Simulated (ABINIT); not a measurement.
## Pt: heat capacity C_V against temperature, fitted and tested on a withheld row

System: Pt, 1 Pt in the cell, space group Fm-3m. Cell as run: a = 2.807, b = 2.807, c = 2.807 Å, angles 60.0, 60.0, 60.0°, 1 atoms. From the study “Pt (Fm-3m): electron-phonon coupling”.

Method: DFT PBE, scalar-relativistic, plane waves, PseudoDojo norm-conserving pseudopotentials (ABINIT 10.8.3). Settings shared by all rows: cutoff 38 Ha, 12×12×12 k-mesh, nonlocal form Legendre, Gaussian occupations, smearing width 0.01 Ha, 4×4×4 q-mesh, DOS mesh 20×20×20. The base run prints -0.78 GPa, mostly the error of a finite basis; the relaxation, with a smoothed and higher cutoff, had brought the cell to rest. These are harmonic frequencies at zero temperature: anharmonic shifts and linewidths and thermal expansion are left out. Spin-orbit coupling is left out, which can matter for the heavy elements here.

Harmonic thermodynamic functions per atom, summed over the density of states scaled to three modes an atom; melting is ignored.

Computed values, one withheld:

```csv
temperature (K),heat capacity C_V (J/mol-atom/K)
0,0.00
50,11.64
100,19.87
200,23.49
300,?
400,24.57
500,24.70
600,24.78
700,24.82
800,24.85
900,24.87
1000,24.88
```

Fit the rows given and predict the heat capacity C_V at temperature = 300 K.

**Law.** At high temperature the harmonic heat capacity approaches 3R as C_V = 3R (1 − Θ²/20T² + b/T⁴), a parabola in 1/T², with Θ the second-moment Debye temperature. Only rows above 0.85 × 3R are used. In symbols, C_V = c0 + c1 w + c2 w², w = 10⁴/T², with heat capacity C_V in J/mol-atom/K.

**Fit.** Least squares on 8 rows gives c0 = 24.9431, c1 = -6.0307 and c2 = 0.87365.

```csv
temperature (K),w,computed,fit,computed − fit
200,0.25,23.49,23.490,0.000
400,0.0625,24.57,24.570,0.000
500,0.04,24.70,24.703,-0.003
600,0.027778,24.78,24.776,0.004
700,0.020408,24.82,24.820,0.000
800,0.015625,24.85,24.849,0.001
900,0.012346,24.87,24.869,0.001
1000,0.01,24.88,24.883,-0.003
```

The intercept, 24.94, stands against 3R = 24.94 J/(mol K). From the linear term, Θ = √(−20 × 10⁴ c1 / c0) = 220 K.

**Prediction.** At temperature = 300 K, w = 0.11111, so the law predicts 24.284 J/mol-atom/K. The computed value is 24.28 J/mol-atom/K, within one unit of its last digit of the prediction. The row lies between fitted rows, so this is an interpolation. The miss is of the size of the rounding of the printed values.

Measured cost of this study's runs, whether or not they are used above (ABINIT, PBE, Pt, 1 atom, k-mesh 12×12×12, cutoff 38 Ha), on shared hosts:

| run | q-mesh | hardware | wall time |
| --- | --- | --- | --- |
| single point | – | 16 MPI ranks of Arm Neoverse V1 | 5.3 s |
| phonons by linear response | 4×4×4 | 16 MPI ranks of Arm Neoverse V1 | 16 min |
| phonon density of states | 4×4×4 | 1 thread of Arm Neoverse V1 | 0.66 s |

Each time is that of one step. Some steps read the files of earlier runs, which need not all be listed here.

[Host names and launcher messages were left out of these logs when they were recorded.]

[Logs are printed without paths, hosts, clocks, repeated set-up lines and the standing remarks that a program may print on its own settings, such as how far it seeks lower states.]

[Hosts, paths, dates, database ids (printed as entryN), source tags and the programs' standing remarks are cut or masked in the printed files.]
